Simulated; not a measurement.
## H_i (antibonding, by P) (−1) in a 54-atom cell of BP (F-43m)

Aim: the structure, spin and electronic states of H_i (antibonding, by P) in BP (F-43m) with charge −1. The model is a cell of 54 host atoms with 1 H put in.

Program: an electronic-structure code. Level of theory: plane-wave PAW DFT, r2SCAN; relaxation and single points of a defect supercell at fixed charge in a uniform background. Results are calculated unless marked as measured.

## (1) Starting point

The cell holds 55 atoms: 27 B, 27 P and 1 H. Its edges and angles: a = 9.479 Å, b = 9.479 Å, c = 9.479 Å, α = 60.0°, β = 60.0°, γ = 60.0°. It derives from BP (space group F-43m). Nearest the centre at fractional (0.189, 0.523, 0.523): H55 at 0.00 Å, P10 at 1.41 Å, B17 at 1.98 Å, B33 at 1.98 Å, B29 at 1.98 Å, P46 at 2.17 Å, P4 at 2.17 Å, P8 at 2.17 Å. The cell carries charge −1.

Structure file:

```xyz
55
Lattice="0.0000 6.7025 6.7025 6.7025 0.0000 6.7025 6.7025 6.7025 0.0000" Properties=species:S:1:pos:R:3 pbc="T T T"
B     0.0000    0.0000    0.0000
P     3.3512    3.3512    3.3512
B     2.2342    2.2342    0.0000
P     5.5854    5.5854    3.3512
B     4.4683    4.4683    0.0000
P     7.8196    7.8196    3.3512
B     2.2342    0.0000    2.2342
P     5.5854    3.3512    5.5854
B     4.4683    2.2342    2.2342
P     7.8196    5.5854    5.5854
B     6.7025    4.4683    2.2342
P    10.0537    7.8196    5.5854
B     4.4683    0.0000    4.4683
P     7.8196    3.3512    7.8196
B     6.7025    2.2342    4.4683
P    10.0537    5.5854    7.8196
B     8.9367    4.4683    4.4683
P    12.2879    7.8196    7.8196
B     0.0000    2.2342    2.2342
P     3.3512    5.5854    5.5854
B     2.2342    4.4683    2.2342
P     5.5854    7.8196    5.5854
B     4.4683    6.7025    2.2342
P     7.8196   10.0537    5.5854
B     2.2342    2.2342    4.4683
P     5.5854    5.5854    7.8196
B     4.4683    4.4683    4.4683
P     7.8196    7.8196    7.8196
B     6.7025    6.7025    4.4683
P    10.0537   10.0537    7.8196
B     4.4683    2.2342    6.7025
P     7.8196    5.5854   10.0537
B     6.7025    4.4683    6.7025
P    10.0537    7.8196   10.0537
B     8.9367    6.7025    6.7025
P    12.2879   10.0537   10.0537
B     0.0000    4.4683    4.4683
P     3.3512    7.8196    7.8196
B     2.2342    6.7025    4.4683
P     5.5854   10.0537    7.8196
B     4.4683    8.9367    4.4683
P     7.8196   12.2879    7.8196
B     2.2342    4.4683    6.7025
P     5.5854    7.8196   10.0537
B     4.4683    6.7025    6.7025
P     7.8196   10.0537   10.0537
B     6.7025    8.9367    6.7025
P    10.0537   12.2879   10.0537
B     4.4683    4.4683    8.9367
P     7.8196    7.8196   12.2879
B     6.7025    6.7025    8.9367
P    10.0537   10.0537   12.2879
B     8.9367    8.9367    8.9367
P    12.2879   12.2879   12.2879
H     7.0056    4.7714    4.7714
```

Screening for the image-charge correction: ε∞ = 9.31, ε0 = 9.42, computed on the host (DFPT, PBEsol, on the r2SCAN cell), and a cell off the functional's own equilibrium shifts the ionic part.

The relaxed host is scaled by −1.5 % along all axes; the dielectric constants are those of the unstrained host.

The cell's shortest repeat is 9.5 Å.

## (2) Relaxing the atoms, r2SCAN

Random displacements of about 0.05 Å break the site symmetry at the start, so that the relaxation can reach a distorted minimum if there is one. Forces are taken on a 2×2×2 shifted mesh. The cell holds 1 electron more than the neutral one, with a uniform background that keeps it neutral on the whole.

Input file qm1.relax/input.yaml:

```yaml
crystal:
  lattice:
    - [0.0, 2.23416263, 2.23416263]
    - [2.23416263, 0.0, 2.23416263]
    - [2.23416263, 2.23416263, 0.0]
  atoms:
    - { symbol: B, position: [0.0, 0.0, 0.0] }
    - { symbol: P, position: [0.75, 0.75, 0.75] }
  supercell: [3, 3, 3]
  defects:
    - { interstitial: { symbol: H, position: [0.189277, 0.522611, 0.522611] } }
total_charge: -1
basis:
  ecutwfc: 500
  xc_grid: 2
hamiltonian:
  xc: r2scan
  pseudopotentials: { kind: paw, paw: { folder: soft_1 } }
kpoints:
  mp_grid: { grid: [2, 2, 2], shift: [0.5, 0.5, 0.5] }
scf:
  occupations: { method: fixed }
  max_iter: 60
output:
  forces: true
  charged_corrections: { epsilon: 9.31, static_epsilon: 9.42 }
relax:
  f_tol: 0.02
  max_steps: 80
  random_displacement: { amplitude: 0.05, seed: 8179 }
checkpoint:
  write: "../qm1.relax.run"
  compress: false
  write_wavefunctions: true
  write_every: 100000
```

On the command line:

```
dft run input.yaml --threads 4 --pin off --max-ram 7536MiB --backend cpu --events-out ev --progress --plain --runs-dir out
```

Numbers of over 12 decimals in the logs are rounded to 6 here.

Output:

```text
[... repeated set-up lines and file paths are left out, and long positions are rounded to six places ...]
Engine: dft, x86_64-unknown-linux-gnu
Pseudopotentials: kind: paw
Pseudopotential: B, paw, valence charge 3, recommended cutoff 500 eV (meta_gga), soft_1/B.paw
Pseudopotential: P, paw, valence charge 5, recommended cutoff 500 eV (meta_gga), soft_1/P.paw
Pseudopotential: H, paw, valence charge 1, recommended cutoff 500 eV (meta_gga), soft_1/H.paw
Functional definition: r2SCAN
  parameter k0 = 0.174
  parameter k1 = 0.065
  parameter a1 = 4.9479
  exchange = r2scan_x(k0 = k0, k1 = k1, a1 = a1)
  correlation = r2scan_c
Crystal: 55 atoms, lattice volume = 602.196 Å³
Basis set: ecut = 500 eV, 15353 PW (Γ), exchange–correlation on 144×144×144 points (8 copies of the dense FFT grid, shifted against one another)
Bands: 164, of which v1, the nominal top of the filled ones, is band 109 counted from 1 (108 counted from 0)
Symmetry: 1 space group operations
k-points: 4 of 8 (time reversal used)
Non-local potential: B, projectors of the file, l = 0: 2, l = 1: 2, l = 2: 1
Non-local potential: P, projectors of the file, l = 0: 2, l = 1: 2, l = 2: 1
Non-local potential: H, projectors of the file, l = 0: 2, l = 1: 1
PAW form: soft (Blöchl's): semilocal exchange-correlation on the pseudo side does not see the compensation charge
PAW frozen core: B, regenerated for the run's functional (the file was generated under x = pbe(κ = 0.804, μ = 0.219515), c = pbe(β = 0.066725))
PAW frozen core: P, regenerated for the run's functional (the file was generated under x = pbe(κ = 0.804, μ = 0.219515), c = pbe(β = 0.066725))
PAW one-centre angular grid: B, 302 points (default); XC on 223 of its mesh's 2233 points in the sphere
PAW one-centre angular grid: P, 302 points (default); XC on 160 Gauss nodes
PAW one-centre angular grid: H, 302 points (default); XC on 160 Gauss nodes
Initial density: superposition of atomic densities (chi_scale 0.1, normalization cell, long waves kept (reshape's long-wave potential 0.01 eV rms))
Initial wavefunctions: pseudopotential atomic-orbital guess
Functional: x = r2scan, c = r2scan; τ floored in thin density (d = 2e-4 eV/Å³)
SCF iter   1: F=—  HF=-24762.494239 eV  |F-HF|=—  |Δ(HF+E_count)|=         —  Δρ=9.41e-2  dr2=5.78e1  dr2_τ=6.73e0  ethr=3.10e-3  ⟨swp⟩=5.8  Hψ=2355  notcnv=0  defer=202
preconditioner: auto → Resta (q_TF=auto, 2.303 Å⁻¹)  ε∞=4.4  [insulator: Δε(μ)=1.467 eV  Ē_g=12.035 eV  n_scr=136 (ndim 8)  ℏωp=22.3 eV  f_vac=0.000  ε∞_Penn≈4.4]
SCF iter   2: F=—  HF=-24751.618958 eV  |F-HF|=—  |Δ(HF+E_count)|=    1.09e1  Δρ=4.61e-2  dr2=1.23e1  dr2_τ=2.79e-1  ethr=3.10e-3  ⟨swp⟩=3.0  Hψ=1171  notcnv=0  defer=205
SCF iter   3: F=—  HF=-24750.291214 eV  |F-HF|=—  |Δ(HF+E_count)|=    1.33e0  Δρ=8.91e-3  dr2=5.07e-1  dr2_τ=1.63e-2  ethr=3.10e-3  ⟨swp⟩=2.0  Hψ=823  notcnv=0  defer=194
SCF iter   4: F=—  HF=-24750.321914 eV  |F-HF|=—  |Δ(HF+E_count)|=   3.07e-2  Δρ=1.60e-3  dr2=1.15e-2  dr2_τ=6.97e-4  ethr=2.33e-4  ⟨swp⟩=2.8  Hψ=905  notcnv=0  defer=212
SCF iter   5: F=—  HF=-24750.325568 eV  |F-HF|=—  |Δ(HF+E_count)|=   3.65e-3  Δρ=3.54e-4  dr2=1.63e-3  dr2_τ=5.89e-5  ethr=5.28e-6  ⟨swp⟩=3.0  Hψ=853  notcnv=0  defer=212
SCF iter   6: F=—  HF=-24750.325286 eV  |F-HF|=—  |Δ(HF+E_count)|=   2.81e-4  Δρ=8.44e-5  dr2=4.96e-5  dr2_τ=2.85e-6  ethr=7.47e-7  ⟨swp⟩=3.5  Hψ=1000  notcnv=0  defer=212
SCF iter   7: F=-24750.325291 eV  HF=-24750.325292 eV  |F-HF|=1.25e-6  |Δ(HF+E_count)|=   5.86e-6  Δρ=1.87e-5  dr2=2.53e-6  dr2_τ=1.13e-7  ethr=4.59e-9  ⟨swp⟩=6.0  Hψ=2071  notcnv=0
SCF 1 converged in 7 iterations: F = -24750.325291 eV  dr2 = 2.53e-6
  greatest PAW one-centre occupation: 0.769 electrons in one spin orbital (limit 2), on the P atom at site 35 (counted from 0), in its partial waves of l = 0
relax step   1: F+E_penalty+E_count = -24750.32529077 eV  Δ(F+E_penalty+E_count) = +0.000e0 eV  max|allowed force component| = 2.163e0 eV/Å  Δτ_max = 0.0000 Å  (7 SCF iters, dr2 threshold 1.00e-5 eV, accepted)
[... the SCF cycles and remarks between the steps are left out from here to the last step ...]
relax step   2: F+E_penalty+E_count = -24751.93967811 eV  Δ(F+E_penalty+E_count) = -1.614e0 eV  max|allowed force component| = 1.114e0 eV/Å  Δτ_max = 0.1953 Å  (5 SCF iters, dr2 threshold 1.00e-4 eV, accepted)
relax step   3: F+E_penalty+E_count = -24752.44571825 eV  Δ(F+E_penalty+E_count) = -5.060e-1 eV  max|allowed force component| = 2.400e-1 eV/Å  Δτ_max = 0.2000 Å  (5 SCF iters, dr2 threshold 7.76e-5 eV, accepted)
relax step   4: F+E_penalty+E_count = -24752.47184369 eV  Δ(F+E_penalty+E_count) = -2.613e-2 eV  max|allowed force component| = 1.312e-1 eV/Å  Δτ_max = 0.1055 Å  (5 SCF iters, dr2 threshold 3.60e-6 eV, accepted)
relax step   5: F+E_penalty+E_count = -24752.47580144 eV  Δ(F+E_penalty+E_count) = -3.958e-3 eV  max|allowed force component| = 1.919e-2 eV/Å  Δτ_max = 0.0094 Å  (4 SCF iters, dr2 threshold 1.08e-6 eV, accepted)
iter 1 solved again at ethr=2.72e-10 eV; its pass at ethr=3.10e-3 eV (dr2=5.93e-7 eV) is discarded
SCF iter   1: F=—  HF=-24752.475801 eV  |F-HF|=—  |Δ(HF+E_count)|=         —  Δρ=9.62e-6  dr2=5.94e-7  dr2_τ=4.12e-8  ethr=2.72e-10  ⟨swp⟩=1.0  Hψ=1544  notcnv=0  defer=212
SCF iter   2: F=—  HF=-24752.475802 eV  |F-HF|=—  |Δ(HF+E_count)|=   9.96e-8  Δρ=5.58e-6  dr2=1.66e-7  dr2_τ=2.71e-9  ethr=2.72e-10  ⟨swp⟩=3.0  Hψ=767  notcnv=0  defer=212
SCF iter   3: F=-24752.475802 eV  HF=-24752.475802 eV  |F-HF|=3.94e-9  |Δ(HF+E_count)|=   6.83e-8  Δρ=1.24e-6  dr2=9.38e-9  dr2_τ=4.23e-10  ethr=4.59e-11  ⟨swp⟩=5.0  Hψ=1770  notcnv=0
SCF 6 converged in 3 iterations: F = -24752.475802 eV  dr2 = 9.38e-9
relax step   6: F+E_penalty+E_count = -24752.47580160 eV  Δ(F+E_penalty+E_count) = -1.614e-7 eV  max|allowed force component| = 1.916e-2 eV/Å  Δτ_max = 0.0000 Å  (3 SCF iters, accepted)
NSCF: frozen V_eff on 4 k-points
the band table was solved once a step of the walk had ended and its energy, with any forces and stress, was formed, with the checks that follow a solve (4012 applications of the Hamiltonian). They found nothing against the state; [...]
iter 1 solved again at ethr=4.30e-12 eV; its pass at ethr=3.10e-3 eV (dr2=9.38e-9 eV) is discarded
SCF iter   1: F=—  HF=-24752.475802 eV  |F-HF|=—  |Δ(HF+E_count)|=         —  Δρ=1.24e-6  dr2=9.37e-9  dr2_τ=4.23e-10  ethr=4.30e-12  ⟨swp⟩=1.0  Hψ=1828  notcnv=0
SCF iter   2: F=-24752.475802 eV  HF=-24752.475802 eV  |F-HF|=1.63e-9  |Δ(HF+E_count)|=   3.10e-9  Δρ=7.95e-7  dr2=3.87e-9  dr2_τ=6.32e-11  ethr=4.30e-12  ⟨swp⟩=3.0  Hψ=1144  notcnv=0
SCF 7 converged in 2 iterations: F = -24752.475802 eV  dr2 = 3.87e-9
NSCF: frozen V_eff on 4 k-points
the band table was solved once a step of the walk had ended and its energy, with any forces and stress, was formed, with the checks that follow a solve (2429 applications of the Hamiltonian). They found nothing against the state; [...]
SCF converged after 2 iterations
Free energy (F): -24752.475802 eV
Harris-Foulkes:  -24752.475802 eV  (|F-HF|=1.63e-9)
Internal energy: -24752.475802 eV  (E = F + TS)
E sigma→0 (E₀):  -24752.475802 eV
Fermi energy:    10.259104 eV
--- Per-component energies (eV) ---
  E_band       = 626.011951
  E_kinetic    = 3362.088715
  E_local      = -1546.707859  (includes V_loc(G=0)·N_el)
  E_nonlocal   = 1057.532105
  E_hartree    = 451.645513
  E_xc         = -2785.257256
  E_vxc        = -3006.345994  (∫ρ·V_xc dr)
  E_paw        = -17436.424322  (= ΣΔE_a)
  E_vpaw       = -280.487822  (= ΣTr[D̂ρ^β])
  E_aug_tail   = -0.000068  (compensation charges beyond the density's cutoff)
  E_vtau       = 136.641808  (kinetic-family band-sum trace: ∫τ·v_τ [+ j·A + Jᵃ·Aᵃ] dr)
  E_ewald      = -7852.401949
  E_core_change = -2.950681  (= ΣΔE_core)
  E_smearing   = -0.000000  (= −TS)
  E_closure    = 0.000000  (closes the sum)
  E_deformation_potential = -17.051497  (in the stress; not in F)
  Σ components = -24752.475802   (vs F -24752.475802, Δ=0.00e0)
--- Forces (eV/Å), atoms counted from 1 ---
  atom   1  B     -0.00498814    -0.00145542    -0.00146676
  atom   2  P      0.00002391    -0.00039781     0.00021789
  [... 1 atom left out ...]
  atom   4  P     -0.00885282     0.01840723    -0.00879098
  [... 3 atoms left out ...]
  atom   8  P     -0.00937429    -0.00936325     0.01912378
  [... 1 atom left out ...]
  atom  10  P      0.00653180     0.00594878     0.00620205
  atom  11  B     -0.00323540    -0.00272520    -0.00143475
  [... 3 atoms left out ...]
  atom  15  B     -0.00290815     0.00006791    -0.00354509
  [... 1 atom left out ...]
  atom  17  B      0.00484644    -0.00288661    -0.00328249
  [... 11 atoms left out ...]
  atom  29  B     -0.00330019     0.00498836    -0.00338315
  [... 3 atoms left out ...]
  atom  33  B     -0.00290480    -0.00255892     0.00377111
  [... 12 atoms left out ...]
  atom  46  P      0.01849379    -0.00871799    -0.00828394
  [... 8 atoms left out ...]
  atom  55  H     -0.00519916    -0.00484682    -0.00367400
  max |Σ_I F_I| component: 4.69e-3 eV/Å
--- Charged-cell corrections in eV (Makov–Payne, q = -1.000 e, ε = 9.420) ---
  F (periodic)     = -24752.475802  (uncorrected; the corrections below are reported, never added to it)
  E_corr1          = +0.261415  (monopole, q²α_M/2εL)
  F Makov-Payne    = -24752.214386  (F + E_corr1; no measured alignment; for a localised charge, not one spread in a band: unchecked)
  no potential alignment in this run, which stands beside a crystal: run the host's input off dft write-host-input, and read the two finished runs by dft place-levels (neither reads a slab, a wire or a sheet, whose cell leaves a vacuum)
--- Band table (eV) ---
  k-point 0: bands = ["-6.7578", "-5.6915", "-5.0712", "-4.9652", [... 156 left out ...] "16.4375", "16.4376", "17.2096", "17.5903"]
  k-point 1: bands = ["-6.3976", "-6.0398", "-5.6765", "-5.3584", [... 156 left out ...] "16.4643", "16.5377", "16.5835", "16.6748"]
  [... further k-points left out ...]
--- Relaxed structure (6 steps of the walk, 6 accepted, 0 SCFs on fresh bases) ---
  F+E_penalty+E_count = -24752.47580160 eV   max|allowed force component| = 1.916e-2 eV/Å
  atoms:
    - { symbol: B, position: [-0.000134, 0.001424, 0.000625] }
    - { symbol: P, position: [0.250186, 0.251034, 0.250235] }
    [... 1 atom left out ...]
    - { symbol: P, position: [0.247866, 0.256596, 0.582131] }
    [... 3 atoms left out ...]
    - { symbol: P, position: [0.247862, 0.582929, 0.255803] }
    [... 1 atom left out ...]
    - { symbol: P, position: [0.247787, 0.582847, 0.582048] }
    - { symbol: B, position: [-0.002246, 0.332820, 0.669285] }
    [... 3 atoms left out ...]
    - { symbol: B, position: [-0.002248, 0.670089, 0.332015] }
    [... 1 atom left out ...]
    - { symbol: B, position: [-0.002277, 0.669904, 0.669104] }
    [... 11 atoms left out ...]
    - { symbol: B, position: [0.334842, 0.332786, 0.669107] }
    [... 3 atoms left out ...]
    - { symbol: B, position: [0.334844, 0.669908, 0.331983] }
    [... 12 atoms left out ...]
    - { symbol: P, position: [0.921525, 0.582931, 0.582132] }
    [... 8 atoms left out ...]
    - { symbol: H, position: [0.166004, 0.501077, 0.500311] }
```

Elapsed: 41 s, on 4 threads of AMD EPYC 9R45, shared host; peak memory 3 GiB.

The steps of the relaxation:

| step | energy less that of the first step (eV) | largest force component (eV/Å) |
| --- | --- | --- |
| 1 | 0.0000 | 2.1628 |
| 2 | -1.6144 | 1.1140 |
| 3 | -2.1204 | 0.2400 |
| 4 | -2.1466 | 0.1312 |
| 5 | -2.1505 | 0.0192 |
| 6 | -2.1505 | 0.0192 |

The atoms that moved most (Å, from the sites as typed, ahead of the random displacement, the mean shift of all atoms taken out):

| atom | dx | dy | dz | length |
| --- | --- | --- | --- | --- |
| H55 | -0.301 | -0.301 | -0.301 | 0.521 |
| P8 | 0.029 | 0.029 | -0.018 | 0.045 |
| P4 | 0.029 | -0.018 | 0.029 | 0.045 |
| P46 | -0.018 | 0.029 | 0.029 | 0.045 |
| B33 | 0.006 | 0.006 | 0.031 | 0.032 |
| P10 | -0.019 | -0.019 | -0.019 | 0.032 |
| B29 | 0.006 | 0.031 | 0.006 | 0.032 |
| B17 | 0.031 | 0.006 | 0.006 | 0.032 |

The largest force component ends at 0.0192 eV/Å, within the tolerance of 0.02 eV/Å. The energy fell by 2.15 eV, counted from the randomly displaced start.

Neighbours of H55 at the end:

| atom | distance (Å) |
| --- | --- |
| P46 | 1.892 |
| P4 | 1.892 |
| P8 | 1.892 |
| P10 | 1.898 |
| B11 | 2.255 |
| B15 | 2.256 |
| B27 | 2.256 |
| B17 | 2.263 |
| B29 | 2.263 |
| B33 | 2.263 |

[end of part 1 of 2]

[Logs are printed without paths, hosts, clocks, repeated set-up lines and the standing remarks that a program may print on its own settings, such as how far it seeks lower states.]

[Hosts, paths, dates, database ids (printed as entryN), source tags and the programs' standing remarks are cut or masked in the printed files.]

[A defect's name tells the site on which it was built; relaxed atoms can leave that site.]

[For some hosts the program warned that the k-mesh of the response run may be too coarse for force constants and the static dielectric constant; such warnings are not shown here.]
